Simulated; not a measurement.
## AlN (P6_3mc): Mg_Al, q = −1

How does the lattice of AlN (P6_3mc) respond to Mg_Al at charge −1, and which states lie at the filling edge? The model is a cell of 72 host atoms with 1 Al taken out and 1 Mg put in.

Calculated with an electronic-structure code; plane-wave PAW DFT, r2SCAN and HSE06; relaxation and single points of a defect supercell at fixed charge in a uniform background.

### Step 1. The structure

The cell holds 72 atoms: 35 Al, 36 N and 1 Mg. Cell: a = 9.320 Å, b = 9.320 Å, c = 9.956 Å, α = 90.0°, β = 90.0°, γ = 120.0°. It derives from AlN (space group P6_3mc). Nearest the centre at fractional (0.444, 0.556, 0.500): Mg34 at 0.00 Å, N11 at 1.89 Å, N43 at 1.89 Å, N35 at 1.89 Å, N40 at 1.90 Å, Al9 at 3.07 Å, Al13 at 3.07 Å, Al41 at 3.07 Å. The cell carries charge −1.

Structure file:

```xyz
72
Lattice="9.3196 0.0000 0.0000 -4.6598 8.0710 0.0000 0.0000 0.0000 9.9565" Properties=species:S:1:pos:R:3 pbc="T T T"
Al    1.5533    0.8968    2.4852
Al    0.0000    1.7936    4.9743
N     1.5533    0.8968    4.3848
N     0.0000    1.7936    1.8957
Al    1.5533    0.8968    7.4634
Al    0.0000    1.7936    9.9525
N     1.5533    0.8968    9.3631
N     0.0000    1.7936    6.8739
Al    0.0000    3.5871    2.4852
Al   -1.5533    4.4839    4.9743
N     0.0000    3.5871    4.3848
N    -1.5533    4.4839    1.8957
Al    0.0000    3.5871    7.4634
Al   -1.5533    4.4839    9.9525
N     0.0000    3.5871    9.3631
N    -1.5533    4.4839    6.8739
Al   -1.5533    6.2774    2.4852
Al   -3.1065    7.1742    4.9743
N    -1.5533    6.2774    4.3848
N    -3.1065    7.1742    1.8957
Al   -1.5533    6.2774    7.4634
Al   -3.1065    7.1742    9.9525
N    -1.5533    6.2774    9.3631
N    -3.1065    7.1742    6.8739
Al    4.6598    0.8968    2.4852
Al    3.1065    1.7936    4.9743
N     4.6598    0.8968    4.3848
N     3.1065    1.7936    1.8957
Al    4.6598    0.8968    7.4634
Al    3.1065    1.7936    9.9525
N     4.6598    0.8968    9.3631
N     3.1065    1.7936    6.8739
Al    3.1065    3.5871    2.4852
Mg    1.5533    4.4839    4.9743
N     3.1065    3.5871    4.3848
N     1.5533    4.4839    1.8957
Al    3.1065    3.5871    7.4634
Al    1.5533    4.4839    9.9525
N     3.1065    3.5871    9.3631
N     1.5533    4.4839    6.8739
Al    1.5533    6.2774    2.4852
Al    0.0000    7.1742    4.9743
N     1.5533    6.2774    4.3848
N     0.0000    7.1742    1.8957
Al    1.5533    6.2774    7.4634
Al    0.0000    7.1742    9.9525
N     1.5533    6.2774    9.3631
N     0.0000    7.1742    6.8739
Al    7.7663    0.8968    2.4852
Al    6.2130    1.7936    4.9743
N     7.7663    0.8968    4.3848
N     6.2130    1.7936    1.8957
Al    7.7663    0.8968    7.4634
Al    6.2130    1.7936    9.9525
N     7.7663    0.8968    9.3631
N     6.2130    1.7936    6.8739
Al    6.2130    3.5871    2.4852
Al    4.6598    4.4839    4.9743
N     6.2130    3.5871    4.3848
N     4.6598    4.4839    1.8957
Al    6.2130    3.5871    7.4634
Al    4.6598    4.4839    9.9525
N     6.2130    3.5871    9.3631
N     4.6598    4.4839    6.8739
Al    4.6598    6.2774    2.4852
Al    3.1065    7.1742    4.9743
N     4.6598    6.2774    4.3848
N     3.1065    7.1742    1.8957
Al    4.6598    6.2774    7.4634
Al    3.1065    7.1742    9.9525
N     4.6598    6.2774    9.3631
N     3.1065    7.1742    6.8739
```

The host's dielectric constants go in as inputs: (4.49, 4.49, 4.72) for the electrons alone, (8.15, 8.15, 9.65) with the ions, computed on the host (DFPT, PBEsol, on the r2SCAN cell), and a cell off the functional's own equilibrium shifts the ionic part.

The cell's shortest repeat is 9.3 Å.

### Step 2. Relaxation, r2SCAN

Each atom starts 0.05 Å or so off its site in a random direction: a symmetric start keeps its symmetry, and would miss off-centre moves and Jahn–Teller distortions. Forces are taken at one point at (¼, ¼, ¼). The cell holds 1 electron more than the neutral one, with a uniform background that keeps it neutral on the whole.

Contents of qm1.relax/input.yaml:

```yaml
crystal:
  lattice:
    - [3.10652185, 3.0e-08, 0.0]
    - [-1.55326095, 2.69032682, 0.0]
    - [0.0, 0.0, 4.97823886]
  atoms:
    - { symbol: Al, position: [0.666667, 0.333333, 0.499203] }
    - { symbol: Al, position: [0.333333, 0.666667, 0.999203] }
    - { symbol: "N", position: [0.666667, 0.333333, 0.880797] }
    - { symbol: "N", position: [0.333333, 0.666667, 0.380797] }
  supercell: [3, 3, 2]
  defects: [{ substitution: { at: 33, symbol: Mg } }]
total_charge: -1
basis:
  ecutwfc: 500
  xc_grid: 2
hamiltonian:
  xc: r2scan
  pseudopotentials: { kind: paw, paw: { folder: soft_1 } }
kpoints:
  mp_grid: { grid: [1, 1, 1], shift: [0.25, 0.25, 0.25] }
scf:
  occupations: { method: fixed }
  max_iter: 80
output:
  forces: true
  charged_corrections:
    epsilon: [4.49, 4.49, 4.72]
    static_epsilon: [8.15, 8.15, 9.65]
    defect_position: [0.444444, 0.555556, 0.499602]
relax:
  f_tol: 0.02
  max_steps: 60
  random_displacement: { amplitude: 0.05, seed: 2201 }
checkpoint:
  write: "../qm1.relax.run"
  compress: false
  write_wavefunctions: true
  write_every: 100000
```

On the command line:

```console
$ dft run input.yaml --threads 8 --pin off --max-ram 18841MiB --backend cpu --events-out ev --progress --plain --runs-dir out
```

Numbers of over 12 decimals in the logs are rounded to 6 here.

Log:

```text
[... repeated set-up lines and file paths are left out, and long positions are rounded to six places ...]
Engine: dft, aarch64-unknown-linux-gnu
Pseudopotentials: kind: paw
Pseudopotential: Al, paw, valence charge 3, recommended cutoff 500 eV (meta_gga), soft_1/Al.paw
Pseudopotential: N, paw, valence charge 5, recommended cutoff 500 eV (meta_gga), soft_1/N.paw
Pseudopotential: Mg, paw, valence charge 10, recommended cutoff 500 eV (meta_gga), soft_1/Mg.paw
Functional definition: r2SCAN
  parameter k0 = 0.174
  parameter k1 = 0.065
  parameter a1 = 4.9479
  exchange = r2scan_x(k0 = k0, k1 = k1, a1 = a1)
  correlation = r2scan_c
Crystal: 72 atoms, lattice volume = 748.907 Å³
Basis set: ecut = 500 eV, 18913 PW (Γ), exchange–correlation on 144×144×150 points (8 copies of the dense FFT grid, shifted against one another)
Bands: 220, of which v1, the nominal top of the filled ones, is band 148 counted from 1 (147 counted from 0)
Symmetry: 1 space group operations
k-points: 1
Non-local potential: Al, projectors of the file, l = 0: 2, l = 1: 2, l = 2: 1
Non-local potential: N, projectors of the file, l = 0: 2, l = 1: 2, l = 2: 1
Non-local potential: Mg, projectors of the file, l = 0: 3, l = 1: 2, l = 2: 1
PAW form: soft (Blöchl's): semilocal exchange-correlation on the pseudo side does not see the compensation charge
PAW frozen core: Al, regenerated for the run's functional (the file was generated under x = pbe(κ = 0.804, μ = 0.219515), c = pbe(β = 0.066725))
PAW frozen core: N, regenerated for the run's functional (the file was generated under x = pbe(κ = 0.804, μ = 0.219515), c = pbe(β = 0.066725))
PAW frozen core: Mg, regenerated for the run's functional (the file was generated under x = pbe(κ = 0.804, μ = 0.219515), c = pbe(β = 0.066725))
PAW one-centre angular grid: Al, 302 points (default); XC on 160 Gauss nodes
PAW one-centre angular grid: N, 302 points (default); XC on 160 Gauss nodes
PAW one-centre angular grid: Mg, 302 points (default); XC on 224 Gauss nodes
Initial density: superposition of atomic densities (chi_scale 0.1, normalization cell, long waves kept (reshape's long-wave potential 0.24 eV rms))
Initial wavefunctions: pseudopotential atomic-orbital guess
Functional: x = r2scan, c = r2scan; τ floored in thin density (d = 2e-4 eV/Å³)
SCF iter   1: F=—  HF=-34834.637316 eV  |F-HF|=—  |Δ(HF+E_count)|=         —  Δρ=1.31e-1  dr2=1.64e2  dr2_τ=1.91e1  ethr=3.10e-3  ⟨swp⟩=5.0  Hψ=688  notcnv=0  defer=66
preconditioner: auto → Resta (q_TF=auto, 2.337 Å⁻¹)  ε∞=3.3  [insulator: Δε(μ)=6.750 eV  Ē_g=15.252 eV  n_scr=162 (ndim 8)  ℏωp=23.0 eV  f_vac=0.000  ε∞_Penn≈3.3]
SCF iter   2: F=—  HF=-34795.248009 eV  |F-HF|=—  |Δ(HF+E_count)|=    3.94e1  Δρ=4.70e-2  dr2=1.21e1  dr2_τ=3.54e0  ethr=3.10e-3  ⟨swp⟩=4.0  Hψ=482  notcnv=0  defer=65
SCF iter   3: F=—  HF=-34798.787530 eV  |F-HF|=—  |Δ(HF+E_count)|=    3.54e0  Δρ=2.37e-2  dr2=2.88e0  dr2_τ=1.54e-1  ethr=3.10e-3  ⟨swp⟩=3.0  Hψ=307  notcnv=0  defer=68
SCF iter   4: F=—  HF=-34799.062226 eV  |F-HF|=—  |Δ(HF+E_count)|=   2.75e-1  Δρ=2.48e-3  dr2=3.63e-2  dr2_τ=4.67e-3  ethr=9.72e-4  ⟨swp⟩=3.0  Hψ=373  notcnv=0  defer=67
SCF iter   5: F=—  HF=-34799.062146 eV  |F-HF|=—  |Δ(HF+E_count)|=   8.01e-5  Δρ=7.94e-4  dr2=4.44e-3  dr2_τ=6.91e-4  ethr=1.23e-5  ⟨swp⟩=2.0  Hψ=299  notcnv=0  defer=70
SCF iter   6: F=—  HF=-34799.061238 eV  |F-HF|=—  |Δ(HF+E_count)|=   9.08e-4  Δρ=2.45e-4  dr2=4.49e-4  dr2_τ=5.06e-5  ethr=1.50e-6  ⟨swp⟩=2.0  Hψ=335  notcnv=0  defer=70
SCF iter   7: F=—  HF=-34799.061271 eV  |F-HF|=—  |Δ(HF+E_count)|=   3.24e-5  Δρ=4.54e-5  dr2=1.22e-5  dr2_τ=1.21e-6  ethr=1.52e-7  ⟨swp⟩=2.0  Hψ=297  notcnv=0  defer=70
SCF iter   8: F=-34799.061272 eV  HF=-34799.061274 eV  |F-HF|=1.93e-6  |Δ(HF+E_count)|=   3.55e-6  Δρ=2.00e-5  dr2=2.72e-6  dr2_τ=4.66e-7  ethr=3.38e-9  ⟨swp⟩=3.0  Hψ=520  notcnv=0
SCF 1 converged in 8 iterations: F = -34799.061272 eV  dr2 = 2.72e-6
  greatest PAW one-centre occupation: 1.000 electrons in one spin orbital (limit 2), on the Mg atom at site 33 (counted from 0), in its partial waves of l = 0
relax step   1: F+E_penalty+E_count = -34799.06127232 eV  Δ(F+E_penalty+E_count) = +0.000e0 eV  max|allowed force component| = 3.623e0 eV/Å  Δτ_max = 0.0000 Å  (8 SCF iters, dr2 threshold 1.00e-5 eV, accepted)
[... the SCF cycles and remarks between the steps are left out from here to the last step ...]
relax step   2: F+E_penalty+E_count = -34800.97340997 eV  Δ(F+E_penalty+E_count) = -1.912e0 eV  max|allowed force component| = 1.771e0 eV/Å  Δτ_max = 0.0874 Å  (6 SCF iters, dr2 threshold 1.00e-4 eV, accepted)
relax step   3: F+E_penalty+E_count = -34801.74943414 eV  Δ(F+E_penalty+E_count) = -7.760e-1 eV  max|allowed force component| = 5.177e-2 eV/Å  Δτ_max = 0.0828 Å  (6 SCF iters, dr2 threshold 1.00e-4 eV, accepted)
relax step   4: F+E_penalty+E_count = -34801.74943528 eV  Δ(F+E_penalty+E_count) = -1.133e-6 eV  max|allowed force component| = 5.174e-2 eV/Å  Δτ_max = 0.0000 Å  (3 SCF iters, accepted)
SCF iter   1: F=—  HF=-34801.751616 eV  |F-HF|=—  |Δ(HF+E_count)|=         —  Δρ=3.41e-4  dr2=1.02e-3  dr2_τ=3.60e-3  ethr=6.09e-6  ⟨swp⟩=5.0  Hψ=417  notcnv=0  defer=70
SCF iter   2: F=—  HF=-34801.751365 eV  |F-HF|=—  |Δ(HF+E_count)|=   2.51e-4  Δρ=1.92e-4  dr2=2.90e-4  dr2_τ=7.24e-6  ethr=3.44e-7  ⟨swp⟩=3.0  Hψ=346  notcnv=0  defer=70
SCF iter   3: F=—  HF=-34801.751302 eV  |F-HF|=—  |Δ(HF+E_count)|=   6.28e-5  Δρ=5.93e-5  dr2=2.16e-5  dr2_τ=5.16e-6  ethr=9.80e-8  ⟨swp⟩=2.0  Hψ=304  notcnv=0  defer=64
SCF iter   4: F=—  HF=-34801.750812 eV  |F-HF|=—  |Δ(HF+E_count)|=   4.91e-4  Δρ=1.69e-5  dr2=1.42e-6  dr2_τ=1.13e-7  ethr=7.29e-9  ⟨swp⟩=2.0  Hψ=290  notcnv=0  defer=64
SCF iter   5: F=—  HF=-34801.750812 eV  |F-HF|=—  |Δ(HF+E_count)|=   7.62e-7  Δρ=4.07e-6  dr2=1.40e-7  dr2_τ=1.73e-8  ethr=4.81e-10  ⟨swp⟩=2.0  Hψ=298  notcnv=0  defer=64
SCF iter   6: F=-34801.750812 eV  HF=-34801.750812 eV  |F-HF|=6.16e-9  |Δ(HF+E_count)|=  7.42e-10  Δρ=1.27e-6  dr2=1.16e-8  dr2_τ=1.77e-9  ethr=3.38e-11  ⟨swp⟩=4.0  Hψ=521  notcnv=0
SCF 5 converged in 6 iterations: F = -34801.750812 eV  dr2 = 1.16e-8
relax step   5: F+E_penalty+E_count = -34801.75081239 eV  Δ(F+E_penalty+E_count) = -1.377e-3 eV  max|allowed force component| = 1.261e-2 eV/Å  Δτ_max = 0.0058 Å  (6 SCF iters, accepted)
NSCF: frozen V_eff on 1 k-points
the band table was solved once a step of the walk had ended and its energy, with any forces and stress, was formed, with the checks that follow a solve (1206 applications of the Hamiltonian). They found nothing against the state; [...]
iter 1 solved again at ethr=3.92e-12 eV; its pass at ethr=3.10e-3 eV (dr2=1.16e-8 eV) is discarded
SCF iter   1: F=—  HF=-34801.750812 eV  |F-HF|=—  |Δ(HF+E_count)|=         —  Δρ=1.27e-6  dr2=1.16e-8  dr2_τ=1.77e-9  ethr=3.92e-12  ⟨swp⟩=1.0  Hψ=610  notcnv=0
SCF iter   2: F=-34801.750812 eV  HF=-34801.750812 eV  |F-HF|=4.37e-10  |Δ(HF+E_count)|=   1.58e-9  Δρ=4.07e-7  dr2=1.20e-9  dr2_τ=2.68e-10  ethr=3.92e-12  ⟨swp⟩=3.0  Hψ=418  notcnv=0
SCF 6 converged in 2 iterations: F = -34801.750812 eV  dr2 = 1.20e-9
NSCF: frozen V_eff on 1 k-points
the band table was solved once a step of the walk had ended and its energy, with any forces and stress, was formed, with the checks that follow a solve (786 applications of the Hamiltonian). They found nothing against the state; [...]
SCF converged after 2 iterations
Free energy (F): -34801.750812 eV
Harris-Foulkes:  -34801.750812 eV  (|F-HF|=4.37e-10)
Internal energy: -34801.750812 eV  (E = F + TS)
E sigma→0 (E₀):  -34801.750812 eV
Fermi energy:    6.968809 eV
--- Per-component energies (eV) ---
  E_band       = 88.543207
  E_kinetic    = 5745.231294
  E_local      = -9518.427443  (includes V_loc(G=0)·N_el)
  E_nonlocal   = 1759.574847
  E_hartree    = 3539.943490
  E_xc         = -3468.857097
  E_vxc        = -4265.820369  (∫ρ·V_xc dr)
  E_paw        = -21609.414379  (= ΣΔE_a)
  E_vpaw       = -940.137840  (= ΣTr[D̂ρ^β])
  E_aug_tail   = 0.000400  (compensation charges beyond the density's cutoff)
  E_vtau       = 228.235059  (kinetic-family band-sum trace: ∫τ·v_τ [+ j·A + Jᵃ·Aᵃ] dr)
  E_ewald      = -11246.607600
  E_core_change = -3.194324  (= ΣΔE_core)
  E_smearing   = -0.000000  (= −TS)
  E_closure    = -0.000000  (closes the sum)
  E_deformation_potential = -17.233090  (in the stress; not in F)
  Σ components = -34801.750812   (vs F -34801.750812, Δ=0.00e0)
--- Forces (eV/Å), atoms counted from 1 ---
  atom   1  Al    -0.00293807     0.00514572     0.00314300
  atom   2  Al     0.00815238     0.00162000     0.00333043
  [... 6 atoms left out ...]
  atom   9  Al     0.00434868    -0.00250389    -0.00375651
  [... 1 atom left out ...]
  atom  11  N      0.00280649     0.00052457    -0.00656262
  [... 1 atom left out ...]
  atom  13  Al    -0.00040371     0.00233461     0.00493736
  [... 20 atoms left out ...]
  atom  34  Mg     0.00025290    -0.00386002     0.00591349
  atom  35  N     -0.00396280     0.00322086    -0.01241387
  [... 1 atom left out ...]
  atom  37  Al    -0.00230316     0.00041930     0.00032545
  [... 2 atoms left out ...]
  atom  40  N      0.00366131    -0.00526808    -0.00220326
  atom  41  Al     0.00276898    -0.00376923     0.00156571
  [... 1 atom left out ...]
  atom  43  N      0.00186308     0.00026994    -0.00902229
  [... 1 atom left out ...]
  atom  45  Al    -0.00707441     0.00474064     0.00021601
  [... 27 atoms left out ...]
  max |Σ_I F_I| component: 1.36e-2 eV/Å
--- Charged-cell corrections in eV (Makov–Payne, q = -1.000 e, ε = [8.150, 8.150, 9.650]) ---
  F (periodic)     = -34801.750812  (uncorrected; the corrections below are reported, never added to it)
  E_corr1          = +0.262777  (monopole, q²α_M/2ε̄L, of the cell on which ε is isotropic)
  F Makov-Payne    = -34801.488035  (F + E_corr1; no measured alignment; for a localised charge, not one spread in a band: unchecked)
  no potential alignment in this run, which stands beside a crystal: run the host's input off dft write-host-input, and read the two finished runs by dft place-levels (neither reads a slab, a wire or a sheet, whose cell leaves a vacuum)
--- Band table (eV) ---
  k-point 0: bands = ["-67.6456", "-32.7735", "-32.7633", "-32.7603", [... 212 left out ...] "17.8296", "17.8642", "17.8915", "18.0364"]
--- Relaxed structure (5 steps of the walk, 5 accepted, 0 SCFs on fresh bases) ---
  F+E_penalty+E_count = -34801.75081239 eV   max|allowed force component| = 1.261e-2 eV/Å
  atoms:
    - { symbol: Al, position: [0.222278, 0.111400, 0.249944] }
    - { symbol: Al, position: [0.110397, 0.223353, 0.498941] }
    [... 6 atoms left out ...]
    - { symbol: Al, position: [0.220712, 0.443837, 0.250324] }
    [... 1 atom left out ...]
    - { symbol: N, position: [0.207193, 0.437239, 0.436060] }
    [... 1 atom left out ...]
    - { symbol: Al, position: [0.223256, 0.445104, 0.750816] }
    [... 20 atoms left out ...]
    - { symbol: Mg, position: [0.444308, 0.555715, 0.498364] }
    - { symbol: N, position: [0.562510, 0.437448, 0.436061] }
    [... 1 atom left out ...]
    - { symbol: Al, position: [0.554888, 0.445089, 0.750810] }
    [... 2 atoms left out ...]
    - { symbol: N, position: [0.444485, 0.555506, 0.703471] }
    - { symbol: Al, position: [0.556159, 0.779295, 0.250261] }
    [... 1 atom left out ...]
    - { symbol: N, position: [0.562716, 0.792757, 0.436018] }
    [... 1 atom left out ...]
    - { symbol: Al, position: [0.554883, 0.776694, 0.750867] }
    [... 27 atoms left out ...]
```

Elapsed: 44 s, on 8 threads of Arm Neoverse V1, shared host; peak memory 1.7 GiB; 5.4 min of CPU time.

Step by step:

| step | energy less that of the first step (eV) | largest force component (eV/Å) |
| --- | --- | --- |
| 1 | 0.0000 | 3.6228 |
| 2 | -1.9121 | 1.7714 |
| 3 | -2.6882 | 0.0518 |
| 4 | -2.6882 | 0.0517 |
| 5 | -2.6895 | 0.0126 |

The atoms that moved most (Å, from the sites as typed, ahead of the random displacement):

| atom | dx | dy | dz | length |
| --- | --- | --- | --- | --- |
| N40 | 0.002 | -0.001 | 0.131 | 0.131 |
| N11 | -0.105 | -0.059 | -0.042 | 0.128 |
| N43 | -0.002 | 0.120 | -0.043 | 0.128 |
| N35 | 0.099 | -0.057 | -0.042 | 0.122 |
| N47 | -0.003 | 0.016 | 0.019 | 0.025 |
| N15 | -0.015 | -0.006 | 0.018 | 0.025 |
| N39 | 0.010 | -0.006 | 0.018 | 0.021 |
| N28 | 0.002 | -0.012 | -0.012 | 0.017 |

The largest force component ends at 0.0126 eV/Å, within the tolerance of 0.02 eV/Å. The energy fell by 2.69 eV, counted from the randomly displaced start.

Neighbours of Mg34 at the end:

| atom | distance (Å) |
| --- | --- |
| N35 | 2.007 |
| N43 | 2.011 |
| N11 | 2.012 |
| N40 | 2.042 |
| Al9 | 3.059 |
| Al41 | 3.059 |
| Al33 | 3.060 |
| N36 | 3.066 |
| Al13 | 3.082 |
| Al45 | 3.082 |
| Al37 | 3.083 |
| Al42 | 3.103 |
| Al10 | 3.104 |
| Al66 | 3.104 |
| Al58 | 3.105 |
| Al2 | 3.105 |

[end of part 1 of 2]

[Logs are printed without paths, hosts, clocks, repeated set-up lines and the standing remarks that a program may print on its own settings, such as how far it seeks lower states.]

[Hosts, paths, dates, database ids (printed as entryN), source tags and the programs' standing remarks are cut or masked in the printed files.]

[A defect's name tells the site on which it was built; relaxed atoms can leave that site.]

[For some hosts the program warned that the k-mesh of the response run may be too coarse for force constants and the static dielectric constant; such warnings are not shown here.]
